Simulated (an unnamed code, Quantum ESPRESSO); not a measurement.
# Angle-resolved view of monolayer H-MoTe2, part 3 of 6

How far below the vacuum do the levels of monolayer H-MoTe2 lie, and where along the normal do they sit? Spin–orbit coupling is left out of the bands unless a step names it.

What experiments report for this system:
- Band energy, valence band maximum at K minus valence band top at Gamma: 0.615 eV (ARPES (He I, 21.2 eV); pristine exfoliated monolayer, measured at 30-40 K). “Direct Measurement of the Electronic Structure and band gap nature of atomic-layer-thick 2H-MoTe2”, 2020, arxiv:2001.05894.

The unnamed code and Quantum ESPRESSO 7.5; DFT, LDA, plane-wave PAW, default files, scalar-relativistic (the session's first sound run).

So far, gap on the k-mesh (eV): step 2 (the crystal that the slab is cut from) 1.04.

### 5. With PBEsol

This step: DFT, PBEsol, plane-wave PAW, default files, scalar-relativistic (unnamed code).

The run is repeated with PBEsol on the same cell, to see how much the levels hang on the functional.

The input, input.yaml:

```yaml
crystal:
  lattice:
    - [3.5602328138, 0.0, 0.0]
    - [-1.7801164069, 3.0832520602, 0.0]
    - [0.0, 0.0, 18.5799740004]
  atoms:
    - { symbol: Te, position: [0.3333333333, 0.6666666667, 0.5942306207] }
    - { symbol: Mo, position: [0.0, 0.0, 0.5] }
    - { symbol: Te, position: [0.3333333333, 0.6666666667, 0.4057693793] }
kpoints:
  mp_grid: { grid: [12, 12, 1] }
scf:
  occupations: { method: fermi_dirac, width: 0.02 }
  n_extra_bands: 8
hamiltonian:
  xc: pbesol
  pseudopotentials: { kind: paw }
output:
  forces: true
  write_potential: true
  volumetric_format: []
  eigenstates:
    kpoints:
      - [0.33333333, 0.33333333, 0.0]
      - [0.31666667, 0.31666667, 0.0]
      - [0.3, 0.3, 0.0]
      - [0.28333333, 0.28333333, 0.0]
      - [0.26666667, 0.26666667, 0.0]
      - [0.25, 0.25, 0.0]
      # [... 40 more points ...]
      - [0.36666667, 0.26666667, 0.0]
      - [0.35, 0.3, 0.0]
    e_range: [-8.0, 6.0]
    unfold:
      supercell_matrix: [[1, 0, 0], [0, 1, 0], [0, 0, 1]]
      layers:
        axis: 3
        edges: [0.188375, 0.427745, 0.45183, 0.54817, 0.572255, 0.811625]
```

The run is started by

```bash
> dft run input.yaml --threads 8 --pin off --max-ram 14336MiB --backend cpu --events-out ev --progress --plain --runs-dir out
```

Numbers of over 12 decimals in the logs are rounded to 6 here.

Output:

```text
[...]
Crystal: 3 atoms, lattice volume = 203.954 Å³
Basis set: ecut = 420 eV, 3945 PW (Γ), exchange–correlation on 48×48×250 points (8 copies of the dense FFT grid, shifted against one another)
Bands: 31, of which v1, the nominal top of the filled ones, is band 23 counted from 1 (22 counted from 0)
Symmetry: 12 space group operations
[...]
k-points: 19 of 144 (time reversal used)
[...]
SCF iter   1: F=—  HF=-18701.234390 eV  |F-HF|=—  |Δ(HF+E_count)|=         —  Δρ=3.32e-3  dr2=1.02e-2  ethr=1.77e-3  ⟨swp⟩=10.3  Hψ=3126  notcnv=0
[...]
SCF iter   8: F=-18701.238800 eV  HF=-18701.238800 eV  |F-HF|=4.46e-9  |Δ(HF+E_count)|=   8.07e-8  Δρ=1.03e-6  dr2=2.19e-9  ethr=1.72e-10  ⟨swp⟩=10.5  Hψ=3924  notcnv=0
SCF 1 converged in 8 iterations: F = -18701.238800 eV  dr2 = 2.19e-9
[...]
SCF converged after 8 iterations
an eigenvalue changed by more than its tolerance at an iteration that met the thresholds in force, so the SCF went on 1 time: the last check found none over its tolerance
Free energy (F): -18701.238800 eV
[...]
Internal energy: -18701.238800 eV  (E = F + TS)
E sigma→0 (E₀):  -18701.238800 eV
Fermi energy:    1.740276 eV
[...]
--- Forces (eV/Å), atoms counted from 1 ---
  atom   1  Te    -0.00000000    -0.00000000     0.38565292
  atom   2  Mo     0.00000000     0.00000000     0.00000000
  atom   3  Te     0.00000000    -0.00000000    -0.38565292
  max |Σ_I F_I| component: 1.39e-17 eV/Å
--- Band table (eV; the first three rows and the last of 19) ---
  k-point 0: bands = [... 19 lower, -0.2250, 0.2810, 0.2810, 0.9746, 4.3740, 4.3740, 4.7182, 4.7182, ... 4 higher]
  k-point 1: bands = [... 19 lower, -0.4921, 0.1538, 0.4802, 0.9534, 3.9972, 4.1812, 4.4701, 4.5073, ... 4 higher]
  k-point 2: bands = [... 19 lower, -0.2678, -0.1581, 0.5536, 0.8323, 3.3671, 3.5217, 4.0192, 4.6857, ... 4 higher]
  k-point 18: bands = [... 19 lower, -1.6966, -1.5716, -0.3199, 1.2385, 2.2419, 3.3506, 3.8519, 5.4517, ... 4 higher]
```

Elapsed: 4.9 s, on 8 threads of Arm Neoverse V2, shared host; peak memory 0.67 GiB; 36 s of CPU time.

This step gave:

- free energy: -18701.2388 eV
- Fermi energy: 1.740 eV
- gap on the k-mesh: 1.003 eV
- ionisation potential, upper face: 5.074 eV
- upper vacuum level less the lowest empty level (Kohn–Sham affinity): 4.071 eV
- ionisation potential, lower face: 5.074 eV

A(k,E), total over k along the path and E. Zero: valence-band maximum.

Ten even steps from '0' (0.0 eV⁻¹) to '9' (5.0 eV⁻¹), each cell a mean:
```
333310000000000000012356422333
000022333336763333221233641000
000000000377778420013200021000
333331014640002756420000002543
333325776100000044343223333123
012344310000000000224444433310
320000000000000000000000000023
000000000000000000000000000000
233210002333233310000022323332
000135665434443456556555200000
013210132333433445654333553200
320003214579897533310000012123
000131244530003430013323322100
666733342000000035200000013576
033236310000000001563332233320
310220100000000000013100000013
766432222100000023331132222356
001100000132323200002300012310
000000000000000000000033320000
000000000000000000000000000000
000000000000000000000000000000
000000000000000000000000000000
```
Columns: k along the path (Å⁻¹) from 0 to 2.78; rows upwards: E (eV) from -7.20 to 4.24.

Peaks of A(k,E) at the labelled points: for each region the eleven nearest the zero at most, each over 6 % of that point's highest, and the highest may be left out; weight and spread sum the levels within three half widths or 0.3 eV, so near peaks share levels. Peaks of the spectral function, the first 40 of 86 rows:

| point | weight on | E (eV) | A (1/eV) | weight near the peak | rms spread of levels (eV) |
| --- | --- | --- | --- | --- | --- |
| K | total | -4.5 | 6.785 | 2 | 0.094 |
| K | total | -4.32 | 6.854 | 2 | 0.094 |
| K | total | -3.8 | 6.348 | 1 | 0 |
| K | total | -2.94 | 7.232 | 2 | 0.063 |
| K | total | -2.82 | 7.231 | 2 | 0.063 |
| K | total | -1.56 | 6.404 | 1 | 0 |
| K | total | 0 | 6.395 | 1 | 0 |
| K | total | 1 | 6.404 | 1 | 0 |
| K | total | 2.12 | 6.229 | 1 | 0 |
| K | total | 2.62 | 6.277 | 1 | 0 |
| K | total | 4.22 | 6.228 | 1 | 0 |
| K | top | -4.5 | 1.639 | 0.536 | 0.093 |
| K | top | -4.32 | 2.017 | 0.536 | 0.093 |
| K | top | -3.8 | 1.713 | 0.27 | 0 |
| K | top | -2.94 | 1.872 | 0.622 | 0.061 |
| K | top | -2.82 | 2.6 | 0.622 | 0.061 |
| K | top | -1.56 | 1.568 | 0.245 | 0 |
| K | top | 0 | 0.512 | 0.08 | 0 |
| K | top | 1 | 0.172 | 0.026 | 0 |
| K | top | 2.12 | 1.404 | 0.227 | 0 |
| K | top | 2.62 | 0.546 | 0.085 | 0 |
| K | top | 4.22 | 0.838 | 0.134 | 0 |
| K | middle | -4.5 | 2.038 | 0.474 | 0.09 |
| K | middle | -4.32 | 1.197 | 0.474 | 0.09 |
| K | middle | -3.8 | 1.699 | 0.268 | 0 |
| K | middle | -2.94 | 3.039 | 0.539 | 0.043 |
| K | middle | -1.56 | 2.559 | 0.4 | 0 |
| K | middle | 0 | 5.09 | 0.797 | 0 |
| K | middle | 1 | 5.355 | 0.838 | 0 |
| K | middle | 2.12 | 3.15 | 0.502 | 0 |
| K | middle | 2.62 | 4.692 | 0.75 | 0 |
| K | middle | 4.22 | 3.576 | 0.575 | 0 |
| Γ | total | -4.96 | 6.308 | 1 | 0 |
| Γ | total | -1.82 | 12.53 | 2 | 0 |
| Γ | total | -1.46 | 6.691 | 1 | 0 |
| Γ | total | -0.96 | 12.87 | 2 | 0 |
| Γ | total | -0.26 | 6.383 | 1 | 0 |
| Γ | total | 3.14 | 12.83 | 2 | 0 |
| Γ | total | 3.48 | 13.01 | 2 | 0 |
| Γ | top | -4.96 | 1.408 | 0.223 | 0 |

From the valence-band maximum. Planar mean, electrostatic potential against z:

| z (Å) | planar mean, electrostatic potential (eV) |
| --- | --- |
| 0 | 5.07 |
| 1 | 5.07 |
| 2 | 5.07 |
| 3 | 5.07 |
| 4 | 5.07 |
| 5 | 5.02 |
| 6 | 4.17 |
| 7 | -2.85 |
| 8 | -3.47 |
| 9 | -11.8 |
| 10 | -6.05 |
| 11 | 0.474 |
| 12 | 0.411 |
| 13 | 4.80 |
| 14 | 5.06 |
| 15 | 5.07 |
| 16 | 5.07 |
| 17 | 5.07 |
| 18 | 5.07 |

Levels are drawn here with a half width of 0.05 eV, so heights of A(k,E) don't compare between steps with other widths.

Side by side:

| quantity | this run | base run | difference |
| --- | --- | --- | --- |
| ionisation potential, upper face (eV) | 5.074 | 5.269 | -0.195 |
| upper vacuum level less the lowest empty level (Kohn–Sham affinity) (eV) | 4.0706 | 4.2698 | -0.199 |
| gap on the k-mesh (eV) | 1.0034 | 0.99916 | 0.00424 |

The two runs differ clearly in the upper vacuum level less the lowest empty level (Kohn–Sham affinity): 4.07 eV against 4.27 eV.

[end of part 3 of 6]

[Logs are printed without paths, hosts, clocks, repeated set-up lines and the standing remarks that a program may print on its own settings, such as how far it seeks lower states.]

[Hosts, paths, dates, database ids (printed as entryN), source tags and the programs' standing remarks are cut or masked in the printed files.]

[Maps of the electrostatic potential energy from the unnamed code leave out the sawtooth potential of an applied field or a dipole correction, so their vacuum need not be flat; work functions include it.]
